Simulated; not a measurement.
# ThBr4 (I4_1/amd): Pt_Th, q = 0, part 2 of 2

How does the lattice of ThBr4 (I4_1/amd) respond to Pt_Th at charge 0, and which states lie at the filling edge? The model is a cell of 80 host atoms with 1 Th taken out and 1 Pt put in.

Plane-wave PAW DFT, PBEsol; relaxation and single points of a defect supercell.

So far: The structure; Relaxation, PBEsol.

### 3. Levels and charges at this geometry

Level of this step: plane-wave PAW DFT, PBEsol; single point of a supercell; PAW set soft_1.

The energy is taken again at one point at (¼, ¼, ¼), on the same structure. This run also reports how far each state near the gap is spread, and the spin density at the nuclei.

The sampling is now one point at (¼, ¼, ¼).

q0_M2.semi/input.yaml reads:

```yaml
crystal:
  checkpoint: "../q0_M2.relax_smeared.run"
  host: checkpoint
basis:
  ecutwfc: 420
  xc_grid: 2
hamiltonian:
  xc: pbesol
  pseudopotentials: { kind: paw, paw: { folder: soft_1 }, xc_functional: pbe }
kpoints:
  mp_grid: { grid: [1, 1, 1], shift: [0.25, 0.25, 0.25] }
magnetization:
  spin_polarized: true
  initial_magnetization: 2
  spin_locking: { lock_magnetization: hard }
scf:
  occupations: { method: fermi_dirac, width: 0.01 }
  max_iter: 60
output:
  forces: true
  charged_corrections:
    epsilon: [4.85, 4.85, 4.38]
    static_epsilon: [12.45, 12.45, 7.43]
    defect_position: [0.5, 0.5, 0.5]
  eigenvalues: true
  eigenstates: { localisation: true }
  populations: true
  efg: {}
  write_density: true
  write_potential: true
  volumetric_format: npy
checkpoint:
  read: "../q0_M2.relax_smeared.run"
  write: "../q0_M2.semi.run"
  compress: false
  write_wavefunctions: false
  write_every: 100000
```

Command:

```bash
dft run input.yaml --threads 4 --pin off --max-ram 17899MiB --backend cpu --events-out ev --progress --plain --runs-dir out
```

Numbers of over 12 decimals in the logs are rounded to 6 here.

The log of the run:

```text
[...]
crystal.checkpoint: the structure is that of <dir>, a `relax` run, at its step 12: its result, under pbesol at a charge of 0 e; 80 atoms read, 0 with a starting moment; crystal.structure_sha256 for this input is
Th: projections on atomic orbitals take those of the free atom [Xe 4f14 5d10] 5f0 6s2 6p6 6d2 7s2, of charge +0.00 (hamiltonian.pseudopotentials.projection_atoms); [...]
Pt, Th: output.efg is read without spin–orbit coupling, which moves field gradients at and beside such atoms by some per cent and up to a factor of two; PAW files take it under magnetization.noncollinear and magnetization.spin_orbit
[...]
Crystal: 80 atoms, lattice volume = 2517.505 Å³
Basis set: ecut = 420 eV, 49135 PW (Γ), exchange–correlation on 200×200×200 points (8 copies of the dense FFT grid, shifted against one another)
Bands: 404, of which v1, the nominal top of the filled ones, is band 323 counted from 1 (322 counted from 0)
Symmetry: 1 space group operations
[...]
k-points: 1
[...]
Stability of the state it starts from, as read at its close in the collinear treatment: not read negative (Ritz values of 1 − χ₀K, real part plus size of imaginary part, from 1.1 to 1.1, by its mixing steps under no symmetry); [...]
Starting moments: Σ|m| = 2 μB on 80 of 80 sites; this step starts from the density that it was given
[...]
iter 1 solved again at ethr=1.03e-5 eV; its pass at ethr=3.10e-3 eV (dr2=6.65e-2 eV) is discarded
[...]
SCF iter   9: F=-383573.687588 eV  HF=-383573.687588 eV  |F-HF|=9.31e-9  |Δ(HF+E_count)|=   1.27e-7  Δρ=3.76e-7 (↑3.32e-7 ↓3.76e-7)  dr2=2.70e-8  dr2_m=3.63e-10  M=2.000 μB ∫|m|=2.092 μB  ethr=1.55e-11  ⟨swp⟩=12.5  Hψ=5852  notcnv=0
SCF 1 converged in 9 iterations: F = -383573.687588 eV  dr2 = 2.70e-8
[...]
SCF converged after 9 iterations
[...]
Magnetization: 2.0000 μB (324.0000 up, 322.0000 down)
Absolute magnetization: 2.0768 μB (∫|ρ↑−ρ↓|, with the PAW one-centre terms)
[...]
Per-site moments (μB) at R_I (Å): [(0.000247628, 1.110428), (0.000631862, 1.172078), (0.00119308, 1.214666), [... 77 left out ...]
Free energy (F): -383573.687588 eV
[...]
Internal energy: -383573.686266 eV  (E = F + TS)
E sigma→0 (E₀):  -383573.686927 eV
Entropy (-TS):   -0.001321 eV (-0.017 meV/atom)
Fermi energy:    4.688649 (↑ 5.329844, ↓ 4.561837) eV
[...]
--- Forces (eV/Å), atoms counted from 1 ---
  atom   1  Th    -0.03327296    -0.00025621    -0.00783218
  atom   2  Th     0.01411883     0.00318317     0.00381658
  [... 6 atoms left out ...]
  atom   9  Br     0.00079452     0.03257775     0.10004912
  atom  10  Br     0.01848069    -0.00053028     0.00786019
  [... 3 atoms left out ...]
  atom  14  Br    -0.01974137    -0.00019139     0.00562390
  [... 33 atoms left out ...]
  atom  48  Br    -0.08957844    -0.00022751     0.01929472
  [... 4 atoms left out ...]
  atom  53  Br     0.00052071    -0.03055241     0.09677619
  [... 13 atoms left out ...]
  atom  67  Br     0.00194567     0.05762104    -0.02594672
  [... 4 atoms left out ...]
  atom  72  Pt    -0.00511361    -0.00233141    -0.19071179
  [... 2 atoms left out ...]
  atom  75  Br     0.09144300    -0.00091998     0.01718458
  atom  76  Br     0.00027353    -0.05631422    -0.02369702
  [... 4 atoms left out ...]
  max |Σ_I F_I| component: 4.37e-5 eV/Å
--- PAW observables at the nuclei: V_zz in 10²¹ V/m², potentials from the cell's mean, atoms counted from 1 ---
  atom   1  Th V_zz =   +31.342786   η = 0.6349   by run symmetry: allowed
            electrostatic potential = -20444.414868 V   contact ρ = 40617896.104573 e/Å³   contact ρ_s (e/Å³): all electrons -0.012413, valence -0.011953
  [... 14 lines on atoms farther from the defect left out ...]
  atom   9  Br V_zz =   +47.791567   η = 0.8782   by run symmetry: allowed
[...]
atom  10  Br V_zz =    +4.290357   η = 0.9392   by run symmetry: allowed
[...]
atom  14  Br V_zz =    +4.243730   η = 0.9129   by run symmetry: allowed
[...]
atom  48  Br V_zz =   +54.491978   η = 0.3026   by run symmetry: allowed
[...]
atom  53  Br V_zz =   +47.485786   η = 0.8689   by run symmetry: allowed
[...]
atom  67  Br V_zz =   +36.426479   η = 0.4710   by run symmetry: allowed
[...]
atom  72  Pt V_zz =    -9.868542   η = 0.0989   by run symmetry: allowed
[...]
atom  75  Br V_zz =   +54.516289   η = 0.3109   by run symmetry: allowed
[...]
atom  76  Br V_zz =   +36.728349   η = 0.4647   by run symmetry: allowed
[...]
--- Band table (eV) ---
[...]
--- Löwdin populations: 80 sites ---
  site symbol       q [e]    m [muB]
     0     Th     11.5042     0.0002
     1     Th     11.4893     0.0012
  [... 6 atoms left out ...]
     8     Br      7.0753     0.2642
     9     Br      7.1297     0.0044
  [... 3 atoms left out ...]
    13     Br      7.1290     0.0053
  [... 33 atoms left out ...]
    47     Br      7.1786     0.0150
  [... 4 atoms left out ...]
    52     Br      7.0765     0.2652
  [... 13 atoms left out ...]
    66     Br      7.0572     0.3000
  [... 4 atoms left out ...]
    71     Pt     17.3216     0.5983
  [... 2 atoms left out ...]
    74     Br      7.1792     0.0176
    75     Br      7.0581     0.2962
  [... 4 atoms left out ...]
  spilling = 0.003277 (of n_electrons = 646.000000)
```

The job ended after 3.6 min (4 threads of Arm Neoverse V2, shared host; peak memory 9 GiB).

Reading the cycles: dr2 is the Hartree energy of the density residual (eV), the measure of convergence; HF is the Harris–Foulkes estimate of the energy, which meets the free energy F at convergence.

Under PBEsol at one point at (¼, ¼, ¼) the largest force component on this structure is 0.19 eV/Å, so it isn't at rest in these settings.

From eigenstates.tsv, first k-point; energies on the run's zero. The participation number counts the atoms that a state is spread over, of 80; bands count from 0.

```csv
spin,band,energy (eV),occupation,participation,largest share on,share
down,316,4.197,1.00,43.0,Br75,0.05
down,317,4.198,1.00,42.1,Br46,0.05
down,318,4.243,1.00,40.9,Br10,0.05
down,319,4.310,1.00,5.9,Br75,0.26
down,320,4.389,1.00,10.9,Br14,0.20
down,321,4.518,0.99,7.9,Br10,0.17
down,322,4.606,0.01,7.5,Pt72,0.24
down,323,5.261,0.00,4.9,Pt72,0.36
down,324,6.096,0.00,5.3,Pt72,0.36
down,325,7.433,0.00,4.4,Th22,0.45
down,326,7.450,0.00,3.2,Th22,0.53
up,318,4.228,1.00,9.3,Br48,0.20
up,319,4.231,1.00,42.9,Br10,0.06
up,320,4.307,1.00,29.3,Pt72,0.09
up,321,4.388,1.00,12.3,Br14,0.18
up,322,4.488,1.00,7.8,Br10,0.19
up,323,4.772,1.00,5.7,Pt72,0.32
up,324,5.888,0.00,5.4,Pt72,0.35
up,325,7.432,0.00,4.5,Th22,0.45
up,326,7.448,0.00,3.3,Th22,0.53
up,327,7.453,0.00,6.6,Th22,0.36
up,328,7.457,0.00,5.6,Th22,0.39
```

Under PBEsol at one point at (¼, ¼, ¼), the highest filled state is spin up, spread over 6 of 80 atoms, and the lowest empty one, 0.17 eV below it, is spin down, spread over 7 of 80 atoms.

Löwdin populations of the atoms near the centre, and their excess over far atoms of the same element, which can also hold differences between inequivalent host sites (the log counts sites from 0):

| atom | distance from the centre (Å) | electrons | excess |
| --- | --- | --- | --- |
| Pt72 | 0.57 | 17.322 | - |
| Br9 | 2.33 | 7.075 | -0.019 |
| Br53 | 2.36 | 7.077 | -0.018 |
| Br48 | 2.55 | 7.179 | 0.084 |
| Br75 | 2.55 | 7.179 | 0.085 |
| Br76 | 3.24 | 7.058 | -0.037 |
| Br67 | 3.24 | 7.057 | -0.037 |
| Br10 | 3.44 | 7.130 | 0.035 |

The largest moments in the atoms' spheres: Pt72 0.57, Br67 0.23, Br76 0.23, Br53 0.17, Br9 0.17, Br65 0.01 μB.

Isotropic hyperfine couplings from the contact spin densities (Fermi contact term with core polarisation, no dipolar part), the largest:

| atom | isotope | distance from the centre (Å) | contact spin density (e/Å³) | A (MHz) |
| --- | --- | --- | --- | --- |
| Pt72 | 195Pt | 0.57 | -2.19 | -157.9 |
| Br76 | 79Br | 3.24 | 0.926 | 77.1 |
| Br67 | 79Br | 3.24 | 0.922 | 76.7 |
| Br53 | 79Br | 2.36 | 0.724 | 60.3 |
| Br9 | 79Br | 2.33 | 0.697 | 58.1 |
| Br70 | 79Br | 5.65 | 0.0702 | 5.8 |
| Br74 | 79Br | 5.65 | 0.0683 | 5.7 |
| Br48 | 79Br | 2.55 | 0.0471 | 3.9 |
| Br75 | 79Br | 2.55 | 0.0467 | 3.9 |
| Br59 | 79Br | 6.03 | 0.0441 | 3.7 |

Spin density in the ac plane at fractional y = 0.500, through the centre, with atoms of Br and Th and Pt within 0.45 Å of it.

Values in e/Å³, 13 rows by 16 columns, each cell a mean:
```
0.00 0.00 0.00 0.00 0.00 0.00 0.00 0.00 0.00 0.00 0.00 0.00 0.00 0.00 0.00 0.00
0.00 0.00 0.00 0.00 0.00 0.00 0.00 0.00 0.00 0.00 0.00 0.00 0.00 0.00 0.00 0.00
0.00 0.00 0.00 0.00 0.00 0.00 0.00 0.00 0.00 0.00 0.00 0.00 0.00 0.00 0.00 0.00
0.00 0.00 0.00 0.00 0.00 0.00 0.00 0.00 0.00 0.00 0.01 0.00 0.00 0.00 0.00 0.00
0.00 0.00 0.00 0.00 0.00 0.00 0.00 0.00 0.00 0.02 0.04 0.01 0.00 0.00 0.00 0.00
0.00 0.00 0.00 0.00 0.00 0.00 0.00 0.01 0.04 0.03 0.02 0.00 0.00 0.00 0.00 0.00
0.00 0.00 0.00 0.00 0.00 0.00 0.00 0.13 0.19 0.01 0.00 0.00 0.00 0.00 0.00 0.00
0.00 0.00 0.00 0.00 0.00 0.01 0.04 0.02 0.01 0.00 0.00 0.00 0.00 0.00 0.00 0.00
0.00 0.00 0.00 0.00 0.01 0.02 0.04 0.00 0.00 0.00 0.00 0.00 0.00 0.00 0.00 0.00
0.00 0.00 0.00 0.00 0.00 0.00 0.00 0.00 0.00 0.00 0.00 0.00 0.00 0.00 0.00 0.00
0.00 0.00 0.00 0.00 0.00 0.00 0.00 0.00 0.00 0.00 0.00 0.00 0.00 0.00 0.00 0.00
0.00 0.00 0.00 0.00 0.00 0.00 0.00 0.00 0.00 0.00 0.00 0.00 0.00 0.00 0.00 0.00
0.00 0.00 0.00 0.00 0.00 0.00 0.00 0.00 0.00 0.00 0.00 0.00 0.00 0.00 0.00 0.00
```
Columns run along a (14.9 Å), rows up along c (14.9 Å). Atoms in or near the plane, at fractional coordinates: Br at (0.13, 0.16), Br at (0.35, 0.37), Br at (0.11, 0.67), Br at (0.30, 0.86), Th at (0.00, 0.00), Th at (0.00, 0.50), Br at (0.62, 0.16), Br at (0.81, 0.34), Br at (0.61, 0.63), Br at (0.80, 0.84), Th at (0.50, 0.00), Pt at (0.54, 0.50).

Electrostatic potential energy in the ac plane at fractional y = 0.500, through the centre, with atoms of Br and Th and Pt within 0.45 Å of it. With pseudopotentials it is smooth inside the atoms' cores, unlike the true potential.

Values in eV, 13 rows by 16 columns, each cell a mean:
```
-29   3  10  11   9   3  -1 -36 -31   2  10  11  10   7  -1 -36
  7   9  10  10 -18 -40   3   5   7   9  10  10  -7 -31   2   5
 11  11  10   9  -1  -1   9  10  11  11  11   9  -6  -9   8  10
 10  -3 -22   4   4   3   8  11  11   8   3   7   5   5   8  10
  7 -18 -22   6   5  -1   4  11   8 -31 -34   6   5  -1  -2   9
-23  -2   8  10  10   8  10   9   0  -7   3  10   9   2   3  -8
-51  -5   9  11  11  10   8 -14 -48  -4  10  11  11   9   0 -46
 -5   7  10  11   9 -21 -21  -3  -7   5  10  11   5 -11   0 -11
 10  10  11  11   5 -24  -7   9  10  10  11  10 -12 -32   4   9
 11  10   5   7   7   6   9  11  11  10   6   8   5   5   9  10
 10  -4 -40  -3   4   3   2   9  10  -7 -38   0   4   3   4   9
  0   0  -2   8   8   0  -4   5   1  -2  -3   8   7   0  -2   5
-48  -7   9  10  10   9   4 -31 -48  -7   9  10  10   9   3 -33
```
Columns run along a (14.9 Å; values clipped at the 3rd and 97th percentile), rows up along c (14.9 Å). Atoms in or near the plane, at fractional coordinates: Br at (0.13, 0.16), Br at (0.35, 0.37), Br at (0.11, 0.67), Br at (0.30, 0.86), Th at (0.00, 0.00), Th at (0.00, 0.50), Br at (0.62, 0.16), Br at (0.81, 0.34), Br at (0.61, 0.63), Br at (0.80, 0.84), Th at (0.50, 0.00), Pt at (0.54, 0.50).

Valence density in the ac plane at fractional y = 0.500, through the centre, with atoms of Br and Th and Pt within 0.45 Å of it. It is the smooth field of the valence electrons, not physical close to the nuclei.

Values in e/Å³, 13 rows by 16 columns, each cell a mean:
```
0.9 0.2 0.1 0.0 0.1 0.4 0.4 1.1 0.9 0.2 0.1 0.0 0.1 0.2 0.3 1.1
0.1 0.1 0.1 0.1 0.8 1.0 0.4 0.1 0.1 0.1 0.1 0.1 0.6 1.0 0.4 0.1
0.0 0.0 0.1 0.1 0.5 0.5 0.1 0.0 0.0 0.0 0.0 0.1 0.6 0.6 0.1 0.0
0.0 0.5 0.8 0.3 0.1 0.2 0.2 0.0 0.0 0.2 0.3 0.1 0.1 0.1 0.1 0.0
0.2 0.8 0.8 0.2 0.2 0.6 0.4 0.1 0.2 0.9 0.9 0.2 0.1 0.6 0.6 0.1
0.8 0.4 0.1 0.0 0.1 0.2 0.1 0.1 0.5 0.7 0.3 0.1 0.1 0.4 0.4 0.5
1.2 0.4 0.1 0.0 0.0 0.1 0.2 1.4 5.0 0.8 0.1 0.0 0.0 0.1 0.2 1.2
0.4 0.1 0.1 0.0 0.2 0.8 0.8 0.7 0.9 0.3 0.1 0.0 0.3 0.7 0.4 0.5
0.0 0.1 0.0 0.0 0.3 0.8 0.5 0.1 0.1 0.1 0.0 0.1 0.7 1.0 0.3 0.1
0.0 0.1 0.3 0.2 0.1 0.1 0.1 0.0 0.0 0.1 0.3 0.2 0.2 0.2 0.1 0.0
0.1 0.6 1.1 0.6 0.1 0.3 0.4 0.1 0.1 0.6 1.1 0.5 0.1 0.3 0.3 0.1
0.2 0.4 0.5 0.1 0.1 0.5 0.6 0.2 0.2 0.5 0.5 0.1 0.1 0.5 0.6 0.2
1.2 0.4 0.1 0.0 0.0 0.1 0.2 1.0 1.2 0.4 0.1 0.0 0.0 0.1 0.2 1.0
```
Columns run along a (14.9 Å), rows up along c (14.9 Å). Atoms in or near the plane, at fractional coordinates: Br at (0.13, 0.16), Br at (0.35, 0.37), Br at (0.11, 0.67), Br at (0.30, 0.86), Th at (0.00, 0.00), Th at (0.00, 0.50), Br at (0.62, 0.16), Br at (0.81, 0.34), Br at (0.61, 0.63), Br at (0.80, 0.84), Th at (0.50, 0.00), Pt at (0.54, 0.50).

From the caveats of place-levels on the PBEsol run of this state at one point at (¼, ¼, ¼), each cut to its opening words:

- charge 0 (2 μB): its alignment with the host at atomic sites is doubtful: the mean over the far sites moves by +0.0558 eV from their farther parts to their nearer, more than [...]
- charge 0 (2 μB): its displacements don't fall off away from the defect: farther atoms stand 0.026 Å off the host's places
- charge 0 (2 μB): its moments are held at its close (magnetization.spin_locking), by a field of 0.105 eV a Bohr magneton, and its energy and levels are of the state that this [...]

### 4. Summary of results

| Item | Value |
| --- | --- |
| charge | 0 |
| total moment | 2.00 μB, locked in the input |
| energy over the lowest state of this charge, uncorrected | 0.82 eV |
| energy gained in the first finished relaxation of this state as set up | 2.38 eV, from the randomly displaced start |
| largest displacement from the ideal sites | 0.57 Å |
| neighbours of Pt72 | Br 2.48, Br 2.48, Br 2.50, Br 2.51, Br 2.76, Br 2.77 Å |
| move of Pt72 off its site | 0.57 Å |
| highest filled state at the first k-point | spin up, spread over 6 of 80 atoms |
| lowest empty state at the first k-point | 0.17 eV below it, spin down, spread over 7 of 80 atoms |
| largest moment in an atom's sphere | 0.57 μB on Pt72, 0.6 Å from the centre |

What this shows: At charge 0 the cell relaxes by 2.38 eV from its start (a figure that depends in part on that start) in its first finished relaxation; after the last one (PBEsol) atoms stand up to 0.57 Å from the ideal sites; at the first k-point the highest filled state is spread over 6 of 80 atoms and the lowest empty one lies 0.17 eV below it. place-levels (PBEsol) holds charge 0 at 0 μB (lowest) and 2 μB (0.82 eV over the lowest), and puts (0/−1) at 0.98 eV above the valence top, with a gap of 2.91 eV. Another run of this charge, with another spin or start, lies 0.82 eV lower under PBEsol at one point at (¼, ¼, ¼), so this is not the ground state. The energy fell by 2.375 eV from the randomly displaced start; against the sites as typed, Pt72 ends farthest off, by 0.57 Å, once the mean shift is taken out. Fixed occupations did not converge here, and a width of 0.01 eV did. What this leaves open: one k-point off the zone centre stands for the whole zone; PBEsol makes the gap too small and tends to spread out bound carriers; spin–orbit coupling, which can matter with heavy atoms, is left out; force components of up to 0.19 eV/Å remain in a run at the final settings.

[Logs are printed without paths, hosts, clocks, repeated set-up lines and the standing remarks that a program may print on its own settings, such as how far it seeks lower states.]

[Hosts, paths, dates, database ids (printed as entryN), source tags and the programs' standing remarks are cut or masked in the printed files.]

[A defect's name tells the site on which it was built; relaxed atoms can leave that site.]

[For some hosts the program warned that the k-mesh of the response run may be too coarse for force constants and the static dielectric constant; such warnings are not shown here.]
